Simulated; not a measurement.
**Charge state −1 of B_Ca in CaO (Fm-3m)**

One charge state (−1) of a substitutional impurity in CaO (Fm-3m), run in a cell of 54 host atoms with 1 Ca taken out and 1 B put in.

Method: plane-wave PAW DFT, r2SCAN; relaxation and single points of a defect supercell at fixed charge in a uniform background.

### 1. Starting point

The cell holds 54 atoms: 26 Ca, 27 O and 1 B. Its edges and angles: a = 10.173 Å, b = 10.173 Å, c = 10.173 Å, α = 60.0°, β = 60.0°, γ = 60.0°. It derives from CaO (space group Fm-3m). Nearest the centre at fractional (0.667, 0.667, 0.333): B51 at 0.00 Å, O28 at 2.40 Å, O44 at 2.40 Å, O32 at 2.40 Å, O34 at 2.40 Å, O46 at 2.40 Å, O50 at 2.40 Å, Ca21 at 3.39 Å. The cell carries charge −1.

Coordinates:

```xyz
54
Lattice="0.0000 7.1931 7.1931 7.1931 0.0000 7.1931 7.1931 7.1931 0.0000" Properties=species:S:1:pos:R:3 pbc="T T T"
Ca    0.0000    0.0000    0.0000
O     2.3977    2.3977    2.3977
Ca    2.3977    2.3977    0.0000
O     4.7954    4.7954    2.3977
Ca    4.7954    4.7954    0.0000
O     7.1931    7.1931    2.3977
Ca    2.3977    0.0000    2.3977
O     4.7954    2.3977    4.7954
Ca    4.7954    2.3977    2.3977
O     7.1931    4.7954    4.7954
Ca    7.1931    4.7954    2.3977
O     9.5908    7.1931    4.7954
Ca    4.7954    0.0000    4.7954
O     7.1931    2.3977    7.1931
Ca    7.1931    2.3977    4.7954
O     9.5908    4.7954    7.1931
Ca    9.5908    4.7954    4.7954
O    11.9885    7.1931    7.1931
Ca    0.0000    2.3977    2.3977
O     2.3977    4.7954    4.7954
Ca    2.3977    4.7954    2.3977
O     4.7954    7.1931    4.7954
Ca    4.7954    7.1931    2.3977
O     7.1931    9.5908    4.7954
Ca    2.3977    2.3977    4.7954
O     4.7954    4.7954    7.1931
Ca    4.7954    4.7954    4.7954
O     7.1931    7.1931    7.1931
Ca    7.1931    7.1931    4.7954
O     9.5908    9.5908    7.1931
Ca    4.7954    2.3977    7.1931
O     7.1931    4.7954    9.5908
Ca    7.1931    4.7954    7.1931
O     9.5908    7.1931    9.5908
Ca    9.5908    7.1931    7.1931
O    11.9885    9.5908    9.5908
Ca    0.0000    4.7954    4.7954
O     2.3977    7.1931    7.1931
Ca    2.3977    7.1931    4.7954
O     4.7954    9.5908    7.1931
Ca    4.7954    9.5908    4.7954
O     7.1931   11.9885    7.1931
Ca    2.3977    4.7954    7.1931
O     4.7954    7.1931    9.5908
Ca    4.7954    7.1931    7.1931
O     7.1931    9.5908    9.5908
Ca    7.1931    9.5908    7.1931
O     9.5908   11.9885    9.5908
Ca    4.7954    4.7954    9.5908
O     7.1931    7.1931   11.9885
B     7.1931    7.1931    9.5908
O     9.5908    9.5908   11.9885
Ca    9.5908    9.5908    9.5908
O    11.9885   11.9885   11.9885
```

Known beforehand: the electronic dielectric constant, 3.85, and the static one, 16.67, computed on the host (DFPT, PBEsol, on the r2SCAN cell), and a cell off the functional's own equilibrium shifts the ionic part.

The cell's shortest repeat is 10.2 Å.

### 2. Geometry, r2SCAN

Each atom starts 0.05 Å or so off its site in a random direction: a symmetric start keeps its symmetry, and would miss off-centre moves and Jahn–Teller distortions. Forces are taken at one point at (¼, ¼, ¼). The cell holds 1 electron more than the neutral one, with a uniform background that keeps it neutral on the whole.

The input, qm1.relax/input.yaml:

```yaml
crystal:
  lattice:
    - [0.0, 2.39769239, 2.39769239]
    - [2.39769239, 0.0, 2.39769239]
    - [2.39769239, 2.39769239, 0.0]
  atoms:
    - { symbol: Ca, position: [0.0, 0.0, 0.0] }
    - { symbol: O, position: [0.5, 0.5, 0.5] }
  supercell: [3, 3, 3]
  defects: [{ substitution: { at: 50, symbol: B } }]
total_charge: -1
basis:
  ecutwfc: 500
  xc_grid: 2
hamiltonian:
  xc: r2scan
  pseudopotentials: { kind: paw, paw: { folder: soft_1 } }
kpoints:
  mp_grid: { grid: [1, 1, 1], shift: [0.25, 0.25, 0.25] }
scf:
  occupations: { method: fixed }
  max_iter: 80
output:
  forces: true
  charged_corrections: { epsilon: 3.85, static_epsilon: 16.67 }
relax:
  f_tol: 0.02
  max_steps: 80
  random_displacement: { amplitude: 0.05, seed: 6534 }
checkpoint:
  write: "../qm1.relax.run"
  compress: false
  write_wavefunctions: true
  write_every: 100000
```

Run with:

```
$ dft run input.yaml --threads 4 --pin off --max-ram 7536MiB --backend cpu --events-out ev --progress --plain --runs-dir out
```

Numbers of over 12 decimals in the logs are rounded to 6 here.

The log of the run:

```text
[... repeated set-up lines and file paths are left out, and long positions are rounded to six places ...]
Engine: dft, aarch64-unknown-linux-gnu
Pseudopotentials: kind: paw
Pseudopotential: Ca, paw, valence charge 10, recommended cutoff 500 eV (meta_gga), soft_1/Ca.paw
Pseudopotential: O, paw, valence charge 6, recommended cutoff 500 eV (meta_gga), soft_1/O.paw
Pseudopotential: B, paw, valence charge 3, recommended cutoff 500 eV (meta_gga), soft_1/B.paw
Functional definition: r2SCAN
  parameter k0 = 0.174
  parameter k1 = 0.065
  parameter a1 = 4.9479
  exchange = r2scan_x(k0 = k0, k1 = k1, a1 = a1)
  correlation = r2scan_c
Crystal: 54 atoms, lattice volume = 744.345 Å³
Basis set: ecut = 500 eV, 18883 PW (Γ), exchange–correlation on 150×150×150 points (8 copies of the dense FFT grid, shifted against one another)
Bands: 267, of which v1, the nominal top of the filled ones, is band 213 counted from 1 (212 counted from 0)
Symmetry: 1 space group operations
k-points: 1
Non-local potential: Ca, projectors of the file, l = 0: 3, l = 1: 2, l = 2: 2
Non-local potential: O, projectors of the file, l = 0: 2, l = 1: 2, l = 2: 1
Non-local potential: B, projectors of the file, l = 0: 2, l = 1: 2, l = 2: 1
PAW form: soft (Blöchl's): semilocal exchange-correlation on the pseudo side does not see the compensation charge
PAW frozen core: Ca, regenerated for the run's functional (the file was generated under x = pbe(κ = 0.804, μ = 0.219515), c = pbe(β = 0.066725))
PAW frozen core: O, regenerated for the run's functional (the file was generated under x = pbe(κ = 0.804, μ = 0.219515), c = pbe(β = 0.066725))
PAW frozen core: B, regenerated for the run's functional (the file was generated under x = pbe(κ = 0.804, μ = 0.219515), c = pbe(β = 0.066725))
PAW one-centre angular grid: Ca, 302 points (default); XC on 160 Gauss nodes
PAW one-centre angular grid: O, 302 points (default); XC on 160 Gauss nodes
PAW one-centre angular grid: B, 302 points (default); XC on 223 of its mesh's 2233 points in the sphere
Initial density: superposition of atomic densities (chi_scale 0.1, normalization cell, long waves kept (reshape's long-wave potential 0.24 eV rms))
Initial wavefunctions: pseudopotential atomic-orbital guess
Functional: x = r2scan, c = r2scan; τ floored in thin density (d = 2e-4 eV/Å³)
SCF iter   1: F=—  HF=-62961.899699 eV  |F-HF|=—  |Δ(HF+E_count)|=         —  Δρ=8.98e-2  dr2=6.19e1  dr2_τ=1.29e0  ethr=3.10e-3  ⟨swp⟩=5.0  Hψ=821  notcnv=0  defer=54
preconditioner: auto → Resta (q_TF=auto, 2.486 Å⁻¹)  ε∞=3.1  [insulator: Δε(μ)=0.184 eV  Ē_g=18.169 eV  n_scr=180 (ndim 8)  ℏωp=26.3 eV  f_vac=0.000  ε∞_Penn≈3.1]
SCF iter   2: F=—  HF=-62955.166635 eV  |F-HF|=—  |Δ(HF+E_count)|=    6.73e0  Δρ=3.79e-2  dr2=1.20e1  dr2_τ=1.86e0  ethr=3.10e-3  ⟨swp⟩=5.0  Hψ=515  notcnv=0  defer=54
SCF iter   3: F=—  HF=-62954.544458 eV  |F-HF|=—  |Δ(HF+E_count)|=   6.22e-1  Δρ=1.77e-2  dr2=2.38e0  dr2_τ=1.72e-1  ethr=2.81e-3  ⟨swp⟩=4.0  Hψ=387  notcnv=0  defer=51
SCF iter   4: F=—  HF=-62955.475441 eV  |F-HF|=—  |Δ(HF+E_count)|=   9.31e-1  Δρ=6.34e-3  dr2=2.43e-1  dr2_τ=2.45e-2  ethr=5.59e-4  ⟨swp⟩=5.0  Hψ=522  notcnv=0  defer=51
SCF iter   5: F=—  HF=-62955.540082 eV  |F-HF|=—  |Δ(HF+E_count)|=   6.46e-2  Δρ=3.40e-3  dr2=7.46e-2  dr2_τ=9.50e-3  ethr=5.71e-5  ⟨swp⟩=4.0  Hψ=377  notcnv=0  defer=51
SCF iter   6: F=—  HF=-62955.529179 eV  |F-HF|=—  |Δ(HF+E_count)|=   1.09e-2  Δρ=5.69e-4  dr2=1.38e-3  dr2_τ=2.73e-4  ethr=1.75e-5  ⟨swp⟩=2.0  Hψ=310  notcnv=0  defer=52
SCF iter   7: F=—  HF=-62955.532367 eV  |F-HF|=—  |Δ(HF+E_count)|=   3.19e-3  Δρ=1.49e-4  dr2=1.05e-4  dr2_τ=1.60e-5  ethr=3.25e-7  ⟨swp⟩=3.0  Hψ=483  notcnv=0  defer=52
SCF iter   8: F=—  HF=-62955.532458 eV  |F-HF|=—  |Δ(HF+E_count)|=   9.12e-5  Δρ=1.02e-4  dr2=6.27e-5  dr2_τ=7.11e-6  ethr=2.46e-8  ⟨swp⟩=4.0  Hψ=544  notcnv=0  defer=52
SCF iter   9: F=-62955.532447 eV  HF=-62955.532447 eV  |F-HF|=2.08e-7  |Δ(HF+E_count)|=   1.09e-5  Δρ=1.42e-5  dr2=9.26e-7  dr2_τ=1.59e-7  ethr=2.35e-9  ⟨swp⟩=4.0  Hψ=775  notcnv=0
SCF 1 converged in 9 iterations: F = -62955.532447 eV  dr2 = 9.26e-7
  greatest PAW one-centre occupation: 0.995 electrons in one spin orbital (limit 2), on the Ca atom at site 48 (counted from 0), in its partial waves of l = 0
relax step   1: F+E_penalty+E_count = -62955.53244744 eV  Δ(F+E_penalty+E_count) = +0.000e0 eV  max|allowed force component| = 1.282e0 eV/Å  Δτ_max = 0.0000 Å  (9 SCF iters, dr2 threshold 1.00e-5 eV, accepted)
[... the SCF cycles and remarks between the steps are left out from here to the last step ...]
relax step   2: F+E_penalty+E_count = -62955.96368367 eV  Δ(F+E_penalty+E_count) = -4.312e-1 eV  max|allowed force component| = 9.069e-1 eV/Å  Δτ_max = 0.1966 Å  (7 SCF iters, dr2 threshold 1.00e-4 eV, accepted)
relax step   3: F+E_penalty+E_count = -62956.55752055 eV  Δ(F+E_penalty+E_count) = -5.938e-1 eV  max|allowed force component| = 3.013e-1 eV/Å  Δτ_max = 0.2000 Å  (6 SCF iters, dr2 threshold 5.14e-5 eV, accepted)
relax step   4: F+E_penalty+E_count = -62956.63792704 eV  Δ(F+E_penalty+E_count) = -8.041e-2 eV  max|allowed force component| = 2.758e-1 eV/Å  Δτ_max = 0.0735 Å  (6 SCF iters, dr2 threshold 1.00e-5 eV, accepted)
relax step   5: F+E_penalty+E_count = -62956.71003989 eV  Δ(F+E_penalty+E_count) = -7.211e-2 eV  max|allowed force component| = 5.149e-1 eV/Å  Δτ_max = 0.1953 Å  (7 SCF iters, dr2 threshold 8.39e-6 eV, accepted)
relax step   6: F+E_penalty+E_count = -62956.96900907 eV  Δ(F+E_penalty+E_count) = -2.590e-1 eV  max|allowed force component| = 1.528e0 eV/Å  Δτ_max = 0.1951 Å  (7 SCF iters, dr2 threshold 1.00e-4 eV, accepted)
relax step   7: F+E_penalty+E_count = -62957.73480053 eV  Δ(F+E_penalty+E_count) = -7.658e-1 eV  max|allowed force component| = 1.102e0 eV/Å  Δτ_max = 0.1993 Å  (6 SCF iters, dr2 threshold 1.00e-4 eV, accepted)
relax step   8: F+E_penalty+E_count = -62957.96970570 eV  Δ(F+E_penalty+E_count) = -2.349e-1 eV  max|allowed force component| = 5.940e0 eV/Å  Δτ_max = 0.1964 Å  (6 SCF iters, dr2 threshold 1.00e-4 eV, accepted)
relax step   9: F+E_penalty+E_count = -62958.22515409 eV  Δ(F+E_penalty+E_count) = -2.554e-1 eV  max|allowed force component| = 2.528e0 eV/Å  Δτ_max = 0.1950 Å  (6 SCF iters, dr2 threshold 1.00e-4 eV, accepted)
relax step  10: F+E_penalty+E_count = -62958.46804824 eV  Δ(F+E_penalty+E_count) = -2.429e-1 eV  max|allowed force component| = 8.436e-1 eV/Å  Δτ_max = 0.2000 Å  (6 SCF iters, dr2 threshold 1.00e-4 eV, accepted)
relax step  11: F+E_penalty+E_count = -62958.45652449 eV  Δ(F+E_penalty+E_count) = +1.152e-2 eV  max|allowed force component| = 4.350e-1 eV/Å  Δτ_max = 0.1214 Å  (6 SCF iters, dr2 threshold 7.92e-5 eV, rejected (line search))
relax step  12: F+E_penalty+E_count = -62958.50501441 eV  Δ(F+E_penalty+E_count) = -3.697e-2 eV  max|allowed force component| = 1.475e-1 eV/Å  Δτ_max = 0.0607 Å  (8 SCF iters, accepted)
relax step  13: F+E_penalty+E_count = -62958.50649139 eV  Δ(F+E_penalty+E_count) = -1.477e-3 eV  max|allowed force component| = 1.739e-2 eV/Å  Δτ_max = 0.0290 Å  (6 SCF iters, dr2 threshold 1.36e-6 eV, accepted)
iter 1 solved again at ethr=6.63e-11 eV; its pass at ethr=3.10e-3 eV (dr2=2.83e-7 eV) is discarded
SCF iter   1: F=—  HF=-62958.506491 eV  |F-HF|=—  |Δ(HF+E_count)|=         —  Δρ=6.76e-6  dr2=2.82e-7  dr2_τ=2.72e-8  ethr=6.63e-11  ⟨swp⟩=1.0  Hψ=645  notcnv=0  defer=49
SCF iter   2: F=-62958.506491 eV  HF=-62958.506491 eV  |F-HF|=2.60e-8  |Δ(HF+E_count)|=   2.31e-8  Δρ=3.07e-6  dr2=6.59e-8  dr2_τ=7.01e-9  ethr=2.35e-11  ⟨swp⟩=2.0  Hψ=784  notcnv=0
SCF 14 converged in 2 iterations: F = -62958.506491 eV  dr2 = 6.59e-8
relax step  14: F+E_penalty+E_count = -62958.50649149 eV  Δ(F+E_penalty+E_count) = -9.859e-8 eV  max|allowed force component| = 1.750e-2 eV/Å  Δτ_max = 0.0000 Å  (2 SCF iters, accepted)
NSCF: frozen V_eff on 1 k-points
the band table was solved once a step of the walk had ended and its energy, with any forces and stress, was formed, with the checks that follow a solve (1234 applications of the Hamiltonian). They found nothing against the state; [...]
iter 1 solved again at ethr=1.54e-11 eV; its pass at ethr=3.10e-3 eV (dr2=6.58e-8 eV) is discarded
SCF iter   1: F=—  HF=-62958.506491 eV  |F-HF|=—  |Δ(HF+E_count)|=         —  Δρ=3.07e-6  dr2=6.58e-8  dr2_τ=7.00e-9  ethr=1.54e-11  ⟨swp⟩=1.0  Hψ=745  notcnv=0
SCF iter   2: F=-62958.506491 eV  HF=-62958.506491 eV  |F-HF|=1.44e-8  |Δ(HF+E_count)|=   2.11e-8  Δρ=1.79e-6  dr2=2.56e-8  dr2_τ=1.03e-9  ethr=1.54e-11  ⟨swp⟩=4.0  Hψ=570  notcnv=0
SCF 15 converged in 2 iterations: F = -62958.506491 eV  dr2 = 2.56e-8
NSCF: frozen V_eff on 1 k-points
the band table was solved once a step of the walk had ended and its energy, with any forces and stress, was formed, with the checks that follow a solve (879 applications of the Hamiltonian). They found nothing against the state; [...]
SCF converged after 2 iterations
Free energy (F): -62958.506491 eV
Harris-Foulkes:  -62958.506491 eV  (|F-HF|=1.44e-8)
Internal energy: -62958.506491 eV  (E = F + TS)
E sigma→0 (E₀):  -62958.506491 eV
Fermi energy:    8.915062 eV
--- Per-component energies (eV) ---
  E_band       = -3036.846876
  E_kinetic    = 11327.380496
  E_local      = -24256.632177  (includes V_loc(G=0)·N_el)
  E_nonlocal   = 3740.949652
  E_hartree    = 8140.504592
  E_xc         = -5314.493668
  E_vxc        = -7565.505542  (∫ρ·V_xc dr)
  E_paw        = -27178.099032  (= ΣΔE_a)
  E_vpaw       = -3028.794938  (= ΣTr[D̂ρ^β])
  E_aug_tail   = 0.007191  (compensation charges beyond the density's cutoff)
  E_vtau       = 464.737843  (kinetic-family band-sum trace: ∫τ·v_τ [+ j·A + Jᵃ·Aᵃ] dr)
  E_ewald      = -29411.505388
  E_core_change = -6.618157  (= ΣΔE_core)
  E_smearing   = -0.000000  (= −TS)
  E_closure    = -0.000000  (closes the sum)
  E_deformation_potential = -18.918874  (in the stress; not in F)
  Σ components = -62958.506491   (vs F -62958.506491, Δ=0.00e0)
--- Forces (eV/Å), atoms counted from 1 ---
  atom   1  Ca    -0.00023913    -0.00067473     0.00279113
  atom   2  O      0.00335924     0.00472708     0.00079056
  [... 25 atoms left out ...]
  atom  28  O      0.00300636    -0.00784409    -0.00134335
  [... 3 atoms left out ...]
  atom  32  O     -0.00252517     0.00426298    -0.00211152
  atom  33  Ca    -0.00117751    -0.00653575     0.00084305
  atom  34  O      0.00216306     0.00056123     0.00355313
  atom  35  Ca     0.00872599     0.00240867    -0.00405558
  [... 8 atoms left out ...]
  atom  44  O     -0.00144017    -0.00667335     0.00256384
  atom  45  Ca    -0.01158082     0.00396781    -0.00924734
  atom  46  O     -0.00376635     0.00218156    -0.00034331
  [... 3 atoms left out ...]
  atom  50  O      0.00365883     0.00135844     0.00231948
  atom  51  B      0.00783121     0.01708591     0.01227335
  [... 3 atoms left out ...]
  max |Σ_I F_I| component: 2.63e-2 eV/Å
--- Charged-cell corrections in eV (Makov–Payne, q = -1.000 e, ε = 16.670) ---
  F (periodic)     = -62958.506491  (uncorrected; the corrections below are reported, never added to it)
  E_corr1          = +0.137647  (monopole, q²α_M/2εL)
  F Makov-Payne    = -62958.368844  (F + E_corr1; no measured alignment; for a localised charge, not one spread in a band: unchecked)
  no potential alignment in this run, which stands beside a crystal: run the host's input off dft write-host-input, and read the two finished runs by dft place-levels (neither reads a slab, a wire or a sheet, whose cell leaves a vacuum)
--- Band table (eV) ---
  k-point 0: bands = ["-32.0840", "-32.0055", "-31.9910", "-31.9896", [... 259 left out ...] "15.5229", "15.5576", "15.5898", "15.5959"]
--- Relaxed structure (14 steps of the walk, 13 accepted, 0 SCFs on fresh bases) ---
  F+E_penalty+E_count = -62958.50649149 eV   max|allowed force component| = 1.750e-2 eV/Å
  atoms:
    - { symbol: Ca, position: [0.001449, 0.005286, -0.005668] }
    - { symbol: O, position: [0.168494, 0.165341, 0.164594] }
    [... 25 atoms left out ...]
    - { symbol: O, position: [0.484001, 0.482122, 0.517345] }
    [... 3 atoms left out ...]
    - { symbol: O, position: [0.487200, 0.846574, 0.152943] }
    - { symbol: Ca, position: [0.344785, 0.666543, 0.333094] }
    - { symbol: O, position: [0.483357, 0.850286, 0.517481] }
    - { symbol: Ca, position: [0.341363, 0.666536, 0.659061] }
    [... 8 atoms left out ...]
    - { symbol: O, position: [0.851571, 0.482159, 0.149761] }
    - { symbol: Ca, position: [0.667330, 0.340589, 0.333111] }
    - { symbol: O, position: [0.825301, 0.507371, 0.491184] }
    [... 3 atoms left out ...]
    - { symbol: O, position: [0.851720, 0.850264, 0.149118] }
    - { symbol: B, position: [0.734996, 0.598685, 0.400921] }
    [... 3 atoms left out ...]
```

Run time: 3.3 min. Hardware: 4 threads of Arm Neoverse V1, shared host; peak memory 1.9 GiB.

Step by step:

```
step  energy less that of the first step (eV)  largest force component (eV/Å)
   1                                   0.0000                          1.2821
   2                                  -0.4312                          0.9069
   3                                  -1.0251                          0.3013
   4                                  -1.1055                          0.2758
   5                                  -1.1776                          0.5149
   6                                  -1.4366                          1.5281
   7                                  -2.2024                          1.1017
   8                                  -2.4373                          5.9400
   9                                  -2.6927                          2.5285
  10                                  -2.9356                          0.8436
  11                                  -2.9241                          0.4350
  12                                  -2.9726                          0.1475
  13                                  -2.9740                          0.0174
  14                                  -2.9740                          0.0175
```

Relaxation step 11 was tried and not accepted.

The atoms that moved most (Å, from the sites as typed, ahead of the random displacement, the mean shift of all atoms taken out):

```csv
atom,dx,dy,dz,length
B51,0.000,0.971,-0.001,0.971
O34,0.251,0.000,-0.001,0.251
O50,-0.001,0.000,0.251,0.251
O28,-0.001,0.003,-0.247,0.247
O44,-0.247,0.003,-0.001,0.247
O32,0.000,-0.197,0.000,0.197
Ca47,0.000,-0.046,-0.141,0.149
Ca9,-0.141,-0.046,0.000,0.148
```

The largest force component ends at 0.0175 eV/Å, within the tolerance of 0.02 eV/Å. The energy fell by 2.97 eV, counted from the randomly displaced start.

Neighbours of B51 at the end:

```csv
atom,distance (Å)
O46,1.299
O28,2.815
O44,2.816
O34,2.821
O50,2.822
Ca53,2.888
Ca47,2.889
Ca15,2.889
Ca9,2.890
```

Among the atoms that came to bonding distance: O46–B51 1.30 Å (from 2.40).

(Part 1 of 2 ends here.)

[Logs are printed without paths, hosts, clocks, repeated set-up lines and the standing remarks that a program may print on its own settings, such as how far it seeks lower states.]

[Hosts, paths, dates, database ids (printed as entryN), source tags and the programs' standing remarks are cut or masked in the printed files.]

[A defect's name tells the site on which it was built; relaxed atoms can leave that site.]

[For some hosts the program warned that the k-mesh of the response run may be too coarse for force constants and the static dielectric constant; such warnings are not shown here.]
